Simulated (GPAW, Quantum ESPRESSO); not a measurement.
# Core-hole calculation of the Zn K edge in ZnO (zincite, P6_3mc), part 4 of 6

Do two independent programs agree on the Zn K edge of ZnO (zincite, P6_3mc)? The same cell and functional are run with XSpectra and with GPAW.

Quantum ESPRESSO 7.5 and GPAW 26.7.0; core-hole supercells, plane-wave PAW PBE.

So far. Step 7 (Spectrum with FCH, Zn atom 1 (Quantum ESPRESSO)): Main maxima below 30 eV (height): 10.5 eV (1.75) and 21.3 eV (1.12).  Step 9 (Supercell with XCH, Zn atom 1 (Quantum ESPRESSO)): The time allowed ran out, so this step gives no result.

## Step 10: The field without a hole (GPAW)

Level of this step: plane-wave PAW DFT, PBE, self-consistent field (GPAW).

The second program starts from its own ground state, on the same cell and functional.

Contents of scf.py:

```python
import numpy as np
from ase import Atoms
from ase.parallel import parprint, paropen
from gpaw import GPAW, PW, FermiDirac, Mixer, MixerDif, setup_paths
from gpaw.test import gen
setup_paths.insert(0, '.')
gen('Zn', name='nch1s', xcname='PBE', corehole=(1, 0, 0), write_xml=True)
from gpaw.mpi import world
world.barrier()

atoms = Atoms('Zn2O2',
    cell=[[3.249308, 0, 0],
     [-1.624654, 2.81398327, 0],
     [0, 0, 5.205709]],
    scaled_positions=[[0.66666667, 0.33333333, 0],
     [0.33333333, 0.66666667, 0.5],
     [0.33333333, 0.66666667, 0.87901],
     [0.66666667, 0.33333333, 0.37901]],
    pbc=True)
atoms.calc = calc = GPAW(legacy_gpaw=True, mode=PW(500, force_complex_dtype=True), xc='PBE', setups={0: 'nch1s'},
    kpts={'size': (9, 9, 5), 'gamma': True}, occupations=FermiDirac(0.05),
    charge=0, mixer=Mixer(0.1, 5, 50), maxiter=150,
    convergence={'density': 0.0001, 'eigenstates': 1e-6}, txt='scf.txt')
energy = atoms.get_potential_energy() + calc.get_reference_energy()
ef = calc.get_fermi_level()
out = dict(energy=energy, fermi=ef, forces=atoms.get_forces().tolist())
parprint(f'all-electron energy {energy:.4f} eV, Fermi level {ef:.4f} eV')
ev = np.array([[calc.get_eigenvalues(k, s) for k in range(len(calc.get_ibz_k_points()))] for s in range(calc.get_number_of_spins())])
out['homo'], out['lumo'], out['counts'] = ev[ev < ef].max(), ev[ev > ef].min(), sorted(set((ev < ef).sum((0, 2)).tolist()))
out['filled'] = (ev[:, 0] < ef).sum(1).tolist()
import json
with paropen('out.json', 'w') as f:
    json.dump(out, f)
```

Launch:

```sh
OMP_NUM_THREADS=1 mpirun -n 4 gpaw python scf.py
```

Numbers of over 12 decimals in the logs are rounded to 6 here.

Log:

```text
Input parameters:
  convergence: {density: 0.0001,
                eigenstates: 1e-06}
  kpts: {gamma: True,
         size: (9, 9, 5)}
  maxiter: 150
  mixer: {backend: pulay,
          beta: 0.1,
          method: separate,
          nmaxold: 5,
          weight: 50}
  mode: {ecut: 500.0,
         force_complex_dtype: True,
         name: pw}
  occupations: {fixmagmom: False,
                name: fermi-dirac,
[...]
*s    :     0.780349
4p(0) :    -0.041035     1.007410
*p    :     0.958965
3d(10):    -0.372700     0.153765
*d    :     0.627300
--------------------------------

Diagonalizing with gridspacing h=0.050

state   all-electron     PAW
-------------------------------
4s:      -0.219651    -0.219820
4p:      -0.041035    -0.041071
3d:      -0.372700    -0.373322
*f:                    0.071886
-------------------------------
all-electron energy -101821.9806 eV, Fermi level 4.3498 eV
[key lines of the parts left out:]
Converged after 14 iterations.
Dipole moment: (-0.000024, 0.000014, 1.351125) |e|*Ang
Free energy:    -17.621982
Fermi level: 4.34984
```

The mesh shows a gap of 0.77 eV, so the hole is first treated in a charged cell, without the excited electron.

## Step 11: Spectrum without a core hole, Zn atom 1 (GPAW)

Without a hole the spectrum is the empty density of states of the right symmetry on the absorber, weighted by matrix elements. It needs only the small cell and serves as the baseline. The data set with a hole of occupation 0 only carries the core orbital.

Contents of xas.py:

```python
import numpy as np
from ase import Atoms
from ase.parallel import parprint, paropen
from gpaw import GPAW, PW, FermiDirac, Mixer, MixerDif, setup_paths
from gpaw.test import gen
setup_paths.insert(0, '.')
gen('Zn', name='nch1s', xcname='PBE', corehole=(1, 0, 0), write_xml=True)
from gpaw.mpi import world
world.barrier()

atoms = Atoms('Zn2O2',
    cell=[[3.249308, 0, 0],
     [-1.624654, 2.81398327, 0],
     [0, 0, 5.205709]],
    scaled_positions=[[0.66666667, 0.33333333, 0],
     [0.33333333, 0.66666667, 0.5],
     [0.33333333, 0.66666667, 0.87901],
     [0.66666667, 0.33333333, 0.37901]],
    pbc=True)
atoms.calc = calc = GPAW(legacy_gpaw=True, mode=PW(500, force_complex_dtype=True), xc='PBE', setups={0: 'nch1s'},
    kpts={'size': (9, 9, 5), 'gamma': True}, occupations=FermiDirac(0.02),
    charge=0, mixer=Mixer(0.1, 5, 50), maxiter=150,
    convergence={'density': 0.0001, 'eigenstates': 1e-6}, txt='scf.txt')
energy = atoms.get_potential_energy() + calc.get_reference_energy()
ef = calc.get_fermi_level()
out = dict(energy=energy, fermi=ef, forces=atoms.get_forces().tolist())
parprint(f'all-electron energy {energy:.4f} eV, Fermi level {ef:.4f} eV')
ev = np.array([[calc.get_eigenvalues(k, s) for k in range(len(calc.get_ibz_k_points()))] for s in range(calc.get_number_of_spins())])
out['homo'], out['lumo'], out['counts'] = ev[ev < ef].max(), ev[ev > ef].min(), sorted(set((ev < ef).sum((0, 2)).tolist()))
out['filled'] = (ev[:, 0] < ef).sum(1).tolist()

from ase.units import Ha
from gpaw.xas import dipole_matrix_elements
nb = int(calc.get_number_of_electrons() / 2) + 32
top = nb
nscf = calc.fixed_density(kpts={'size': (7, 7, 4), 'gamma': True},
    convergence={'eigenstates': 1.0}, txt='nscf.txt')
nscf.diagonalize_full_hamiltonian(nbands=nb)
cell = atoms.cell.array
ops = [cell.T @ U.T @ np.linalg.inv(cell.T) for U in nscf.wfs.kd.symmetry.op_scc]
filled = [18]  # bands filled in the ground state, by spin
E = np.arange(-25, 34, 0.1)
fwhm = np.interp(E, [4, 25], [1.67, 3.5])
Y, X, zero, highest = 0, 0, 1e9, 1e9
for spin in range(nscf.get_number_of_spins()):
    wfs = nscf.wfs
    mine = wfs.bd.get_slice()  # this rank's bands
    A = dipole_matrix_elements(wfs.setups[0])
    eps = np.zeros((wfs.kd.nibzkpts, nb))
    d = np.zeros((3, A.shape[1], wfs.kd.nibzkpts, nb), complex)
    for kpt in wfs.kpt_u:
        if kpt.s == spin and 0 in kpt.P_ani:
            eps[kpt.k, mine] = kpt.eps_n * Ha
            d[:, :, kpt.k, mine] = (kpt.weight * wfs.nspins / 2) ** 0.5 * np.inner(A, kpt.P_ani[0])
    world.sum(eps)
    world.sum(d)
    T = np.einsum('amkn,bmkn->abkn', d, d.conj()).real
    T = sum(np.einsum('ai,ijkn,bj->abkn', R, T, R) for R in ops) / len(ops)
    empty = np.ones_like(eps, bool) & (np.arange(nb) >= filled[spin])
    zero, highest = min(zero, eps[empty].min()), min(highest, eps[:, top - 1].min())
    lines = [(eps, T, empty)] if spin == 0 else lines + [(eps, T, empty)]
for eps, T, empty in lines:
    f = np.einsum('aakn->akn', T).reshape(3, -1)
    x = eps.ravel() - zero
    w = np.interp(x, E, fwhm) / 2.35482
    g = np.exp(-0.5 * ((E[:, None] - x) / w) ** 2) / (w * (2 * np.pi) ** 0.5)
    Y = Y + (f * empty.ravel()) @ g.T
    X = X + (f * ~empty.ravel()) @ g.T
out.update(E=E.round(2).tolist(), xas=Y.tolist(), xes=X.tolist(), zero=zero, valid=highest - zero, nk=len(eps), nb=nb)
for i in range(0, len(E), 10):
    parprint(f'{E[i]:7.2f}', *(f'{v:10.3e}' for v in Y[:, i]))
import json
with paropen('out.json', 'w') as f:
    json.dump(out, f)
```

Launch:

```sh
OMP_NUM_THREADS=1 mpirun -n 4 gpaw python xas.py
```

Log:

```text
Input parameters:
  convergence: {density: 0.0001,
                eigenstates: 1e-06}
  kpts: {gamma: True,
         size: (9, 9, 5)}
  maxiter: 150
  mixer: {backend: pulay,
          beta: 0.1,
          method: separate,
          nmaxold: 5,
          weight: 50}
  mode: {ecut: 500.0,
         force_complex_dtype: True,
         name: pw}
  occupations: {fixmagmom: False,
                name: fermi-dirac,
[...]
*d    :     0.627300
--------------------------------

Diagonalizing with gridspacing h=0.050

state   all-electron     PAW
-------------------------------
4s:      -0.219651    -0.219820
4p:      -0.041035    -0.041071
3d:      -0.372700    -0.373322
*f:                    0.071886
-------------------------------
all-electron energy -101821.9806 eV, Fermi level 4.3342 eV
[...]
32.00  1.415e-07  1.415e-07  1.348e-07
  33.00  1.298e-07  1.298e-07  1.177e-07
[key lines of the parts left out:]
Converged after 14 iterations.
Dipole moment: (-0.000024, 0.000014, 1.351104) |e|*Ang
Free energy:    -17.621982
Fermi level: 4.33416
```

The Zn K spectrum, Zn atom 1, no core hole (energy from the lowest empty level; intensity scaled to a mean of 1 over the first 20 eV; polarised curves are means over the symmetry-equivalent atoms):

| E (eV) | isotropic | ε ⊥ c | ε ∥ c |
| --- | --- | --- | --- |
| -2.00 | 0.00 | 0.00 | 0.00 |
| -1.25 | 0.00 | 0.00 | 0.00 |
| -0.50 | 0.00 | 0.00 | 0.00 |
| 0.25 | 0.00 | 0.00 | 0.00 |
| 1.00 | 0.01 | 0.01 | 0.01 |
| 1.75 | 0.02 | 0.03 | 0.02 |
| 2.50 | 0.06 | 0.06 | 0.05 |
| 3.25 | 0.12 | 0.12 | 0.11 |
| 4.00 | 0.23 | 0.24 | 0.22 |
| 4.75 | 0.35 | 0.36 | 0.33 |
| 5.50 | 0.43 | 0.46 | 0.38 |
| 6.25 | 0.50 | 0.54 | 0.42 |
| 7.00 | 0.60 | 0.60 | 0.60 |
| 7.75 | 0.72 | 0.63 | 0.91 |
| 8.50 | 0.82 | 0.64 | 1.19 |
| 9.25 | 1.00 | 0.75 | 1.50 |
| 10.00 | 1.32 | 1.08 | 1.80 |
| 10.75 | 1.70 | 1.64 | 1.83 |
| 11.50 | 2.10 | 2.35 | 1.60 |
| 12.25 | 2.44 | 2.98 | 1.37 |
| 13.00 | 2.52 | 3.08 | 1.41 |
| 13.75 | 2.29 | 2.55 | 1.76 |
| 14.50 | 1.92 | 1.84 | 2.07 |
| 15.25 | 1.56 | 1.33 | 2.01 |
| 16.00 | 1.24 | 1.04 | 1.64 |
| 16.75 | 1.01 | 0.89 | 1.25 |
| 17.50 | 0.89 | 0.81 | 1.05 |
| 18.25 | 0.87 | 0.80 | 1.02 |
| 19.00 | 0.94 | 0.85 | 1.11 |
| 19.75 | 1.08 | 0.96 | 1.31 |
| 20.50 | 1.24 | 1.10 | 1.52 |
| 21.25 | 1.37 | 1.23 | 1.64 |
| 22.00 | 1.42 | 1.33 | 1.61 |
| 22.75 | 1.41 | 1.39 | 1.46 |
| 23.50 | 1.38 | 1.43 | 1.27 |
| 24.25 | 1.36 | 1.48 | 1.12 |
| 25.00 | 1.35 | 1.51 | 1.04 |
| 25.75 | 1.34 | 1.50 | 1.01 |
| 26.50 | 1.30 | 1.43 | 1.03 |
| 27.25 | 1.26 | 1.33 | 1.11 |
| 28.00 | 1.23 | 1.24 | 1.21 |
| 28.75 | 1.22 | 1.18 | 1.30 |
| 29.50 | 1.22 | 1.17 | 1.32 |
| 30.25 | 1.19 | 1.15 | 1.27 |
| 31.00 | 1.12 | 1.11 | 1.15 |
| 31.75 | 1.02 | 1.03 | 1.00 |

Main maxima below 30 eV (height): 12.8 eV (2.54) and 22.2 eV (1.42). 

The same matrix elements for filled bands give the Zn K emission of Zn atom 1 (ground-state approximation; energy from the lowest empty level, largest value 1):

| E (eV) | emission |
| --- | --- |
| -24.00 | 0.00 |
| -23.25 | 0.00 |
| -22.50 | 0.00 |
| -21.75 | 0.00 |
| -21.00 | 0.00 |
| -20.25 | 0.00 |
| -19.50 | 0.04 |
| -18.75 | 0.15 |
| -18.00 | 0.21 |
| -17.25 | 0.10 |
| -16.50 | 0.02 |
| -15.75 | 0.00 |
| -15.00 | 0.00 |
| -14.25 | 0.00 |
| -13.50 | 0.00 |
| -12.75 | 0.00 |
| -12.00 | 0.00 |
| -11.25 | 0.00 |
| -10.50 | 0.00 |
| -9.75 | 0.00 |
| -9.00 | 0.00 |
| -8.25 | 0.01 |
| -7.50 | 0.11 |
| -6.75 | 0.35 |
| -6.00 | 0.45 |
| -5.25 | 0.30 |
| -4.50 | 0.29 |
| -3.75 | 0.51 |
| -3.00 | 0.84 |
| -2.25 | 1.00 |
| -1.50 | 0.74 |
| -0.75 | 0.28 |
| 0.00 | 0.05 |
| 0.75 | 0.00 |
| 1.50 | 0.00 |
| 2.25 | 0.00 |
| 3.00 | 0.00 |

Emission maxima: -18.2 eV (0.22), -6.2 eV (0.46) and -2.2 eV (1.00).

## Step 12: Supercell without a hole, the energy reference (GPAW)

Total energies of two programs can't be mixed, so the cell and mesh of GPAW's hole run get a reference energy of their own.

Edit scf.py of step 10 so:

```diff
@@ -10,13 +10,41 @@
 
-atoms = Atoms('Zn2O2',
-    cell=[[3.249308, 0, 0],
-     [-1.624654, 2.81398327, 0],
-     [0, 0, 5.205709]],
-    scaled_positions=[[0.66666667, 0.33333333, 0],
+atoms = Atoms('Zn16O16',
+    cell=[[-4.873962, 2.81398327, 5.205709],
+     [4.873962, -2.81398327, 5.205709],
+     [3.249308, 5.62796655, 5.205709]],
+    scaled_positions=[[0.79166667, 0.95833333, 0.25],
+     [0.29166667, 0.45833333, 0.25],
+     [0.41666667, 0.08333333, 0.5],
+     [0.91666667, 0.58333333, 0.5],
+     [0.04166667, 0.20833333, 0.75],
+     [0.54166667, 0.70833333, 0.75],
+     [0.66666667, 0.33333333, 0],
+     [0.16666667, 0.83333333, 0],
+     [0.20833333, 0.04166667, 0.25],
+     [0.70833333, 0.54166667, 0.25],
+     [0.83333333, 0.16666667, 0.5],
      [0.33333333, 0.66666667, 0.5],
-     [0.33333333, 0.66666667, 0.87901],
-     [0.66666667, 0.33333333, 0.37901]],
+     [0.45833333, 0.29166667, 0.75],
+     [0.95833333, 0.79166667, 0.75],
+     [0.08333333, 0.41666667, 0],
+     [0.58333333, 0.91666667, 0],
+     [0.39783833, 0.23117167, 0.25],
+     [0.89783833, 0.73117167, 0.25],
+     [0.02283833, 0.35617167, 0.5],
+     [0.52283833, 0.85617167, 0.5],
+     [0.64783833, 0.48117167, 0.75],
+     [0.14783833, 0.98117167, 0.75],
+     [0.27283833, 0.60617167, 0],
+     [0.77283833, 0.10617167, 0],
+     [0.98117167, 0.14783833, 0.25],
+     [0.48117167, 0.64783833, 0.25],
+     [0.60617167, 0.27283833, 0.5],
+     [0.10617167, 0.77283833, 0.5],
+     [0.23117167, 0.39783833, 0.75],
+     [0.73117167, 0.89783833, 0.75],
+     [0.85617167, 0.52283833, 0],
+     [0.35617167, 0.02283833, 0]],
     pbc=True)
 atoms.calc = calc = GPAW(legacy_gpaw=True, mode=PW(500, force_complex_dtype=True), xc='PBE', setups={0: 'nch1s'},
-    kpts={'size': (9, 9, 5), 'gamma': True}, occupations=FermiDirac(0.05),
+    kpts={'size': (3, 3, 3), 'gamma': True}, occupations=FermiDirac(0.02),
     charge=0, mixer=Mixer(0.1, 5, 50), maxiter=150,
```

Launch:

```sh
OMP_NUM_THREADS=1 mpirun -n 4 gpaw python scf.py
```

Log:

```text
Input parameters:
  convergence: {density: 0.0001,
                eigenstates: 1e-06}
  kpts: {gamma: True,
         size: (3, 3, 3)}
  maxiter: 150
  mixer: {backend: pulay,
          beta: 0.1,
          method: separate,
          nmaxold: 5,
          weight: 50}
  mode: {ecut: 500.0,
         force_complex_dtype: True,
         name: pw}
  occupations: {fixmagmom: False,
                name: fermi-dirac,
[...]
*s    :     0.780349
4p(0) :    -0.041035     1.007410
*p    :     0.958965
3d(10):    -0.372700     0.153765
*d    :     0.627300
--------------------------------

Diagonalizing with gridspacing h=0.050

state   all-electron     PAW
-------------------------------
4s:      -0.219651    -0.219820
4p:      -0.041035    -0.041071
3d:      -0.372700    -0.373322
*f:                    0.071886
-------------------------------
all-electron energy -814575.8481 eV, Fermi level 4.3148 eV
[key lines of the parts left out:]
Converged after 14 iterations.
Dipole moment: (0.000040, 0.000052, -0.814490) |e|*Ang
Free energy:   -140.984149
Fermi level: 4.31480
```

Reference energy: -814575.848 eV with the cores included.

[end of part 4 of 6]

[Banner, clock and machine lines of the logs are left out without a mark of their own.]

[Logs are printed without paths, hosts, clocks, repeated set-up lines and the standing remarks that a program may print on its own settings, such as how far it seeks lower states.]

[Hosts, paths, dates, database ids (printed as entryN), source tags and the programs' standing remarks are cut or masked in the printed files.]

[Lists of maxima count a maximum above −3 eV only where it reaches 4 % of the highest in the window and stands out from its surroundings by 2 % of it (1.5 % where it reaches 55 %); shoulders and weaker maxima are passed over, and of the rest the first, up to two pre-edge ones and the few strongest are named.]
